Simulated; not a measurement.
# Convergence of a linear-scaling basis for MgAl2C2 (P-3m1) (90 atoms)

Wanted: errors and times of a linear-scaling basis for MgAl2C2 (P-3m1) (90 atoms). A setting counts as converged where the r.m.s. difference of forces stays under 1 % of the r.m.s. force.

Method: Kohn-Sham DFT, PBE, PAW (set soft_2), plane waves.

## (1) The starting structure

The cell holds 90 atoms: 18 Mg, 36 Al and 36 C. Cell: a = 10.131 Å, b = 10.131 Å, c = 11.634 Å, α = 90.0°, β = 90.0°, γ = 120.0°. It derives from MgAl2C2 (P-3m1), repeated 3×3×2. MgAl2C2, space group P-3m1, structure from the Crystallography Open Database, 3 x 3 x 2 conventional cells; every coordinate displaced by a Gaussian of 0.01 Å.

## (2) Plane-wave single point

The first run fixes the reference, at a cutoff of 420 eV.

Input file input.yaml:

```yaml
crystal:
  lattice:
    - [10.131, 0.0, 0.0]
    - [-5.0655, 8.7737, 0.0]
    - [0.0, 0.0, 11.634]
  atoms:
    - { symbol: Mg, position: [0.00171, 0.99747, 0.0003] }
    - { symbol: Al, position: [0.1116, 0.22258, 0.18836] }
    - { symbol: Al, position: [0.22396, 0.11174, 0.31083] }
    - { symbol: C, position: [0.10928, 0.22325, 0.36899] }
    - { symbol: C, position: [0.2228, 0.11123, 0.13245] }
    - { symbol: Mg, position: [0.00155, 0.00091, 0.49833] }
    - { symbol: Al, position: [0.11048, 0.22284, 0.68871] }
    - { symbol: Al, position: [0.22067, 0.11159, 0.81171] }
    - { symbol: C, position: [0.11222, 0.22214, 0.86809] }
    - { symbol: C, position: [0.22097, 0.11005, 0.63213] }
    - { symbol: Mg, position: [0.00013, 0.3327, 0.99872] }
    - { symbol: Al, position: [0.11057, 0.55392, 0.18691] }
    - { symbol: Al, position: [0.22276, 0.44478, 0.3105] }
    - { symbol: C, position: [0.11062, 0.55343, 0.36803] }
    - { symbol: C, position: [0.22192, 0.44458, 0.13239] }
    - { symbol: Mg, position: [0.9992, 0.33279, 0.49979] }
    - { symbol: Al, position: [0.10991, 0.5554, 0.68782] }
    - { symbol: Al, position: [0.22343, 0.44437, 0.8099] }
    - { symbol: C, position: [0.11025, 0.55442, 0.86559] }
    - { symbol: C, position: [0.22243, 0.44493, 0.63199] }
    - { symbol: Mg, position: [0.00112, 0.66747, 0.99946] }
    - { symbol: Al, position: [0.11138, 0.89048, 0.1899] }
    - { symbol: Al, position: [0.22234, 0.77803, 0.3122] }
    - { symbol: C, position: [0.11238, 0.89143, 0.36753] }
    - { symbol: C, position: [0.22151, 0.77836, 0.13296] }
    - { symbol: Mg, position: [0.99979, 0.6668, 0.49891] }
    - { symbol: Al, position: [0.11227, 0.88867, 0.6883] }
    - { symbol: Al, position: [0.22085, 0.77596, 0.80965] }
    - { symbol: C, position: [0.11003, 0.88783, 0.86913] }
    - { symbol: C, position: [0.22164, 0.77749, 0.63095] }
    - { symbol: Mg, position: [0.33322, 0.00013, 0.00049] }
    - { symbol: Al, position: [0.44307, 0.22141, 0.18729] }
    - { symbol: Al, position: [0.55336, 0.10983, 0.3119] }
    - { symbol: C, position: [0.44574, 0.22219, 0.36752] }
    - { symbol: C, position: [0.55474, 0.11147, 0.13198] }
    - { symbol: Mg, position: [0.33469, 0.00028, 0.50033] }
    - { symbol: Al, position: [0.44588, 0.22175, 0.68972] }
    - { symbol: Al, position: [0.55543, 0.1106, 0.81166] }
    - { symbol: C, position: [0.44197, 0.22059, 0.86641] }
    - { symbol: C, position: [0.55409, 0.11239, 0.63297] }
    - { symbol: Mg, position: [0.33357, 0.33321, 0.99928] }
    - { symbol: Al, position: [0.44405, 0.55624, 0.18808] }
    - { symbol: Al, position: [0.55382, 0.4436, 0.3111] }
    - { symbol: C, position: [0.44347, 0.55596, 0.36733] }
    - { symbol: C, position: [0.556, 0.44437, 0.13264] }
    - { symbol: Mg, position: [0.33093, 0.33341, 0.50027] }
    - { symbol: Al, position: [0.44634, 0.5566, 0.68944] }
    - { symbol: Al, position: [0.55647, 0.44444, 0.81152] }
    - { symbol: C, position: [0.44358, 0.55504, 0.86781] }
    - { symbol: C, position: [0.55752, 0.44574, 0.63257] }
    - { symbol: Mg, position: [0.33327, 0.66647, 0.99892] }
    - { symbol: Al, position: [0.44518, 0.88873, 0.18861] }
    - { symbol: Al, position: [0.55486, 0.7761, 0.31006] }
    - { symbol: C, position: [0.44532, 0.88789, 0.36753] }
    - { symbol: C, position: [0.55576, 0.77588, 0.1321] }
    - { symbol: Mg, position: [0.33586, 0.66873, 0.49803] }
    - { symbol: Al, position: [0.44357, 0.89093, 0.68822] }
    - { symbol: Al, position: [0.55513, 0.77939, 0.81065] }
    - { symbol: C, position: [0.4458, 0.88971, 0.86639] }
    - { symbol: C, position: [0.55569, 0.77824, 0.63175] }
    - { symbol: Mg, position: [0.66631, 0.00035, 0.99874] }
    - { symbol: Al, position: [0.77815, 0.22133, 0.18796] }
    - { symbol: Al, position: [0.88826, 0.1103, 0.31102] }
    - { symbol: C, position: [0.77678, 0.22251, 0.36666] }
    - { symbol: C, position: [0.88967, 0.10995, 0.1323] }
    - { symbol: Mg, position: [0.66509, 0.99996, 0.49973] }
    - { symbol: Al, position: [0.77748, 0.22308, 0.68925] }
    - { symbol: Al, position: [0.89084, 0.11221, 0.81203] }
    - { symbol: C, position: [0.77668, 0.21928, 0.86664] }
    - { symbol: C, position: [0.88996, 0.11274, 0.6323] }
    - { symbol: Mg, position: [0.66709, 0.33309, 0.99936] }
    - { symbol: Al, position: [0.77861, 0.55622, 0.18948] }
    - { symbol: Al, position: [0.89016, 0.4454, 0.3116] }
    - { symbol: C, position: [0.77874, 0.55657, 0.36631] }
    - { symbol: C, position: [0.88886, 0.44523, 0.13464] }
    - { symbol: Mg, position: [0.66637, 0.33474, 0.50085] }
    - { symbol: Al, position: [0.77791, 0.55586, 0.6885] }
    - { symbol: Al, position: [0.88691, 0.44456, 0.81168] }
    - { symbol: C, position: [0.77737, 0.55502, 0.86721] }
    - { symbol: C, position: [0.88817, 0.44332, 0.63288] }
    - { symbol: Mg, position: [0.66707, 0.66623, 0.99961] }
    - { symbol: Al, position: [0.77909, 0.8903, 0.18847] }
    - { symbol: Al, position: [0.89089, 0.77789, 0.31165] }
    - { symbol: C, position: [0.77815, 0.889, 0.36824] }
    - { symbol: C, position: [0.88949, 0.77975, 0.13171] }
    - { symbol: Mg, position: [0.66708, 0.66805, 0.50079] }
    - { symbol: Al, position: [0.77706, 0.88716, 0.6881] }
    - { symbol: Al, position: [0.88789, 0.77665, 0.81072] }
    - { symbol: C, position: [0.77737, 0.88891, 0.8674] }
    - { symbol: C, position: [0.88924, 0.77709, 0.63389] }
kpoints:
  mp_grid: { grid: [2, 2, 1] }
hamiltonian:
  xc: pbe
scf:
  occupations: { method: fermi_dirac, width: 0.025 }
output:
  forces: true
  stress: true
  populations: true
  dos:
    method: { smearing: { sigma: 0.15 } }
    de: 0.1
    projected: { site_lists: { Al: [Al], C: [C], Mg: [Mg] } }
  eigenvalues: true
  write_density: true
  write_potential: true
  volumetric_format: npy
```

The run is started by

```console
dft run input.yaml --threads 4 --pin off --max-ram 8192MiB --backend cpu --events-out ev --progress --plain --runs-dir out
```

Numbers of over 12 decimals in the logs are rounded to 6 here.

What it wrote:

```text
Engine: dft, x86_64-unknown-linux-gnu
Pseudopotentials: kind: paw
Pseudopotential: Mg, paw, valence charge 10, recommended cutoff 420 eV (normal), Mg.paw
Pseudopotential: Al, paw, valence charge 3, recommended cutoff 420 eV (normal), Al.paw
Pseudopotential: C, paw, valence charge 4, recommended cutoff 420 eV (normal), C.paw
Functional definition: PBE
  parameter kappa = 0.804
  parameter beta = 0.066725
  exchange = pbe_x(kappa = kappa, mu = beta*pi^2/3)
  correlation = pbe_c(beta = beta)
Crystal: 90 atoms, lattice volume = 1034.104 Å³
Basis set: ecut = 420 eV, 20175 PW (Γ), exchange–correlation on 144×144×160 points (8 copies of the dense FFT grid, shifted against one another)
Bands: 306, of which v1, the nominal top of the filled ones, is band 216 counted from 1 (215 counted from 0)
Symmetry: 1 space group operations
Space group: P1 (ITA 1), of the structure as read, at distance tolerance 1.0e-4 Å
k-points: 4
Non-local potential: Mg, projectors of the file, l = 0: 3, l = 1: 2, l = 2: 1
Non-local potential: Al, projectors of the file, l = 0: 2, l = 1: 2, l = 2: 1
Non-local potential: C, projectors of the file, l = 0: 2, l = 1: 2, l = 2: 1
PAW form: soft (Blöchl's): semilocal exchange-correlation on the pseudo side does not see the compensation charge
PAW one-centre angular grid: Mg, 110 points (default); XC on 64 Gauss nodes
PAW one-centre angular grid: Al, 110 points (default); XC on 64 Gauss nodes
PAW one-centre angular grid: C, 110 points (default); XC on 64 Gauss nodes
Initial density: superposition of atomic densities (neutral atoms: chi_scale 0, normalization atom), corrected by the library's trained network
Initial wavefunctions: pseudopotential atomic-orbital guess
Functional: x = pbe(κ = 0.804, μ = 0.219515), c = pbe(β = 0.066725)
SCF iter   1: F=—  HF=-63008.862064 eV  |F-HF|=—  |Δ(HF+E_count)|=         —  Δρ=1.72e-3  dr2=3.21e-2  ethr=1.77e-3  ⟨swp⟩=5.5  Hψ=5180  notcnv=0  defer=208
preconditioner: auto → Resta (q_TF=auto, 2.359 Å⁻¹)  ε∞=4.6  [insulator: Δε(μ)=1.664 eV  Ē_g=10.282 eV  σ=0.025 eV  W_gap=1.00  n_scr=224 (ndim 8)  ℏωp=19.6 eV  f_vac=0.000  D(μ)=0.00/eV (n_scr^D=0)  ε∞_Penn≈4.6]
SCF iter   2: F=—  HF=-63008.860231 eV  |F-HF|=—  |Δ(HF+E_count)|=   1.83e-3  Δρ=7.05e-4  dr2=3.65e-3  ethr=7.44e-6  ⟨swp⟩=2.0  Hψ=1790  notcnv=0  defer=292
SCF iter   3: F=—  HF=-63008.863069 eV  |F-HF|=—  |Δ(HF+E_count)|=   2.84e-3  Δρ=2.37e-4  dr2=3.45e-4  ethr=8.45e-7  ⟨swp⟩=2.0  Hψ=1466  notcnv=0  defer=292
SCF iter   4: F=—  HF=-63008.863508 eV  |F-HF|=—  |Δ(HF+E_count)|=   4.38e-4  Δρ=4.54e-5  dr2=2.93e-5  ethr=7.97e-8  ⟨swp⟩=2.0  Hψ=1466  notcnv=0  defer=292
SCF iter   5: F=—  HF=-63008.859400 eV  |F-HF|=—  |Δ(HF+E_count)|=   4.11e-3  Δρ=1.68e-5  dr2=4.74e-6  ethr=6.79e-9  ⟨swp⟩=2.0  Hψ=1466  notcnv=0  defer=292
SCF iter   6: F=—  HF=-63008.859401 eV  |F-HF|=—  |Δ(HF+E_count)|=   5.60e-7  Δρ=6.86e-6  dr2=7.55e-7  ethr=1.10e-9  ⟨swp⟩=2.0  Hψ=1333  notcnv=0  defer=292
SCF iter   7: F=-63008.859401 eV  HF=-63008.859401 eV  |F-HF|=2.66e-8  |Δ(HF+E_count)|=   1.20e-7  Δρ=2.38e-6  dr2=7.35e-8  ethr=2.31e-11  ⟨swp⟩=17.2  Hψ=10589  notcnv=0
SCF 1 converged in 7 iterations: F = -63008.859401 eV  dr2 = 7.35e-8
  greatest PAW one-centre occupation: 1.000 electrons in one spin orbital (limit 2), on the Mg atom at site 0 (counted from 0), in its partial waves of l = 0
SCF converged after 7 iterations
Free energy (F): -63008.859401 eV
Harris-Foulkes:  -63008.859401 eV  (|F-HF|=2.66e-8)
Internal energy: -63008.859401 eV  (E = F + TS)
E sigma→0 (E₀):  -63008.859401 eV
Fermi energy:    9.364218 eV
--- Per-component energies (eV) ---
  E_band       = -4970.445960
  E_kinetic    = 5512.085026
  E_local      = -32776.889037  (includes V_loc(G=0)·N_el)
  E_nonlocal   = 3037.113484
  E_hartree    = 12040.019395
  E_xc         = -3749.564020
  E_vxc        = -3947.998088  (∫ρ·V_xc dr)
  E_paw        = -25663.271128  (= ΣΔE_a)
  E_vpaw       = -874.800364  (= ΣTr[D̂ρ^β])
  E_aug_tail   = 0.000023  (compensation charges beyond the density's cutoff)
  E_ewald      = -21408.353144
  E_smearing   = -0.000000  (= −TS)
  E_closure    = 0.000000  (closes the sum)
  Σ components = -63008.859401   (vs F -63008.859401, Δ=0.00e0)
--- Forces (eV/Å), atoms counted from 1 ---
  atom   1  Mg    -0.12448239     0.00498189    -0.01267449
  atom   2  Al    -0.07477687    -0.09092701    -2.92405887
  atom   3  Al    -0.27296783     0.24957569     3.32957113
  atom   4  C      0.39922753    -0.11343967    -1.13974436
  atom   5  C     -0.10109699     0.04525785     0.83055404
  atom   6  Mg    -0.05747462     0.05126930     0.12578093
  atom   7  Al     0.13243983    -0.09969618    -3.28726128
  atom   8  Al     0.20589364    -0.22671919     2.81979678
  atom   9  C     -0.16870829     0.12119990    -0.82652393
  atom  10  C      0.10115946     0.16153359     0.93605001
  atom  11  Mg     0.02495303     0.00602328     0.02840937
  atom  12  Al    -0.09471731     0.34423584    -2.72036745
  atom  13  Al    -0.17238165    -0.07021605     3.27159278
  atom  14  C     -0.05038470     0.33865353    -0.92054247
[...]
atom  89  C      0.05300078    -0.05852263    -0.88148254
  atom  90  C     -0.01920359     0.01932071     0.62567379
  max |Σ_I F_I| component: 5.19e-6 eV/Å
--- Stress (GPa, compression-positive) ---
        4.071137      -0.021371       0.015757
       -0.021371       4.126819       0.114786
        0.015757       0.114766       0.937835
  P = ⅓ Tr σ = 3.0453 GPa (30.453 kbar)
--- Band table (eV) ---
  k-point 0: bands = ["-66.6292", "-66.6132", "-66.6083", "-66.6031", [... 290 levels ...], "15.5149", "15.5322", "15.7327", "15.8596", "15.8796", "15.8994", "15.9091", "15.9133", "15.9219", "15.9297", "15.9461", "15.9538"]
[...]
--- Löwdin populations: 90 sites ---
  site symbol       q [e]
     0     Mg      8.3876
     1     Al      2.3789
     2     Al      2.3843
[...]
89      C      5.3101
  spilling = 0.009621 (of n_electrons = 432.000000)
```

Elapsed: 29 s, on 4 threads of Intel Xeon Platinum 8488C (Sapphire Rapids), shared host; peak memory 5.5 GiB; 1.9 min of CPU time.

The run gave:

| Item | Value |
| --- | --- |
| free energy | -63008.8594 eV |
| free energy per atom | -700.0984 eV/atom |
| SCF cycles | 7 |
| pressure | 3.045 GPa |
| r.m.s. force component | 1.174 eV/Å |
| longest force | 3.397 eV/Å |
| Fermi energy | 9.364 eV |
| gap (highest filled to lowest empty level) | 1.681 eV |
| spilling of the projection | 0.009621 |

The r.m.s. force component of 1.2 eV/Å sets the scale for the differences below.

## (3) Support functions medium

With localised support functions most steps grow linearly with size, though the diagonalisation grows faster unless the density matrix is cut; this run measures error and cost at this size. The level medium gives here a grid of 48×48×54 points and a radius of 3.53 Å.

This step: Kohn-Sham DFT, PBE, PAW (set soft_2), localised support functions (medium).

input.yaml, the sections that differ from step 2:

```yaml
scf:
  occupations: { method: fermi_dirac, width: 0.025 }
  eigensolver: { kind: { support_functions: { accuracy: medium } } }
  max_iter: 150
output:
  forces: true
# crystal, kpoints, hamiltonian: as in step 2
```

What it wrote:

```text
Warning: scf.eigensolver.kind.support_functions: disabling space-group detection — the functions' gradient is summed over unrotated k-points, so no spatial operation reduces the k-mesh or symmetrises the density; time reversal is kept, so that k and −k are solved as one point where they differ and the mesh holds both, and exact exchange and, on two spinor components, a DFT+U term hold to it where the run has them: [...]
settings of this run that can trade accuracy for cost: scf.eigensolver.kind.support_functions [...]
[...]
Crystal: 90 atoms, lattice volume = 1034.104 Å³
Basis set: ecut = 420 eV, 20175 PW (Γ), exchange–correlation on 144×144×160 points (8 copies of the dense FFT grid, shifted against one another)
Bands: 260, of which v1, the nominal top of the filled ones, is band 216 counted from 1 (215 counted from 0)
Symmetry: 1 space group operations
k-points: 4
[...]
Eigensolver: Support functions (medium, 48×48×54 points, laid for a spacing of at most 0.228497 Å, radius 3.531204 Å, 1 species' potentials softened for the grid, 3 wholly corrected for its errors in the mean over positions, 3 with the egg-box correction, energy correction by stochastic trace)
[...]
SCF iter   1: F=—  HF=-63001.686398 eV  |F-HF|=—  |Δ(HF+E_count)|=         —  Δρ=1.03e-1  dr2=1.59e2  ethr=1.00e-1
[...]
SCF iter   9: F=—  HF=-63008.964809 eV  |F-HF|=—  |Δ(HF+E_count)|=   3.64e-3  Δρ=1.64e-5  dr2=2.25e-6  ethr=2.20e-9  κ⁻¹=6.5e-8(r=7)
SCF iter  10: F=-63008.967440 eV  HF=-63008.967440 eV  |F-HF|=8.16e-8  |Δ(HF+E_count)|=   2.63e-3  Δρ=4.95e-6  dr2=2.92e-7  ethr=5.21e-10
SCF 1 converged in 10 iterations: F = -63008.999086 eV  dr2 = 2.92e-7
[...]
SCF converged after 10 iterations
Stability not checked: this state was not tested for a lower state beside it, because the mixer in use, unlike msr1, does not test its closes by its own steps (another_mixer; see scf.mixing.algorithm and scf.lower_state_search)
Free energy (F): -63008.999086 eV
[...]
Internal energy: -63008.999086 eV  (E = F + TS)
E sigma→0 (E₀):  -63008.999086 eV
Fermi energy:    9.364740 eV
[...]
Σ components = -63008.999086   (vs F -63008.999086, Δ=0.00e0)
--- Forces (eV/Å), atoms counted from 1 ---
  atom   1  Mg    -0.12427627     0.00471016    -0.01237124
  atom   2  Al    -0.07463847    -0.09123767    -2.92439293
  atom   3  Al    -0.27330401     0.24954622     3.32974085
  atom   4  C      0.39928255    -0.11341978    -1.13970663
[...]
atom  90  C     -0.01912621     0.01942959     0.62589449
  max |Σ_I F_I| component: 1.60e-3 eV/Å
--- Band table (eV) ---
[...]
guard bands above this table: 38 of the run's 260 bands (output.publish_guard_bands: true publishes all)
[...]
```

It took 55 s on 4 threads; peak memory 2.7 GiB.

The program notes that the band table was not solved further than the SCF left it and it switched symmetry off.

Keys that differ from the reference: support_functions.accuracy = "medium" and scf.max_iter = 150.

Forces differ from the reference by 0.23 meV/Å r.m.s., 0.019 % of their size, well within a tolerance of 1 %; the energy by -1.6 meV/atom. It took 55 s and 10 cycles; the reference's time can't be set against it, since the two runs asked for unlike analyses.

## (4) Support functions low

The level low is asked for. Here it resolves to the same grid and radius as in the run with support functions medium, so the basis is not new.

This step: Kohn-Sham DFT, PBE, PAW (set soft_2), localised support functions (low).

input.yaml, the sections that differ from step 3:

```yaml
scf:
  occupations: { method: fermi_dirac, width: 0.025 }
  eigensolver: { kind: { support_functions: { accuracy: low } } }
  max_iter: 150
# crystal, kpoints, hamiltonian, output: as in step 3
```

What it wrote:

```text
[...]
Crystal: 90 atoms, lattice volume = 1034.104 Å³
Basis set: ecut = 420 eV, 20175 PW (Γ), exchange–correlation on 144×144×160 points (8 copies of the dense FFT grid, shifted against one another)
Bands: 260, of which v1, the nominal top of the filled ones, is band 216 counted from 1 (215 counted from 0)
Symmetry: 1 space group operations
k-points: 4
[...]
Eigensolver: Support functions (low, 48×48×54 points, laid for a spacing of at most 0.228497 Å, radius 3.531204 Å, 1 species' potentials softened for the grid, 3 wholly corrected for its errors in the mean over positions, 3 with the egg-box correction, energy correction by stochastic trace)
[...]
SCF iter   1: F=—  HF=-63001.686398 eV  |F-HF|=—  |Δ(HF+E_count)|=         —  Δρ=1.03e-1  dr2=1.59e2  ethr=1.00e-1
[...]
SCF iter   8: F=—  HF=-63008.961170 eV  |F-HF|=—  |Δ(HF+E_count)|=   5.86e-3  Δρ=3.72e-5  dr2=9.52e-6  ethr=4.76e-8  κ⁻¹=6.5e-7(r=6)
SCF iter   9: F=-63008.964806 eV  HF=-63008.964809 eV  |F-HF|=2.31e-6  |Δ(HF+E_count)|=   3.64e-3  Δρ=1.64e-5  dr2=2.25e-6  ethr=2.20e-9
SCF 1 converged in 9 iterations: F = -63008.999051 eV  dr2 = 2.25e-6
[...]
SCF converged after 9 iterations
[...]
Free energy (F): -63008.999051 eV
[...]
Internal energy: -63008.999051 eV  (E = F + TS)
E sigma→0 (E₀):  -63008.999051 eV
Fermi energy:    9.364855 eV
[...]
Σ components = -63008.999051   (vs F -63008.999051, Δ=0.00e0)
--- Forces (eV/Å), atoms counted from 1 ---
  atom   1  Mg    -0.12418489     0.00466393    -0.01230191
  atom   2  Al    -0.07458269    -0.09129186    -2.92444459
  atom   3  Al    -0.27341028     0.24957739     3.32972654
  atom   4  C      0.39938479    -0.11341131    -1.13974517
[...]
atom  90  C     -0.01916346     0.01941938     0.62595798
  max |Σ_I F_I| component: 1.79e-3 eV/Å
--- Band table (eV) ---
[...]
```

Elapsed: 51 s, on 4 threads; peak memory 2.7 GiB; 3.1 min of CPU time.

Keys that differ from the reference: support_functions.accuracy = "low" and scf.max_iter = 150.

Forces differ from the reference by 0.25 meV/Å r.m.s., 0.021 % of their size, well within a tolerance of 1 %; the energy by -1.6 meV/atom. It took 51 s and 9 cycles; the reference's time can't be set against it, since the two runs asked for unlike analyses.

(Part 1 of 2 ends here.)

[Logs are printed without paths, hosts, clocks, repeated set-up lines and the standing remarks that a program may print on its own settings, such as how far it seeks lower states.]

[Hosts, paths, dates, database ids (printed as entryN), source tags and the programs' standing remarks are cut or masked in the printed files.]
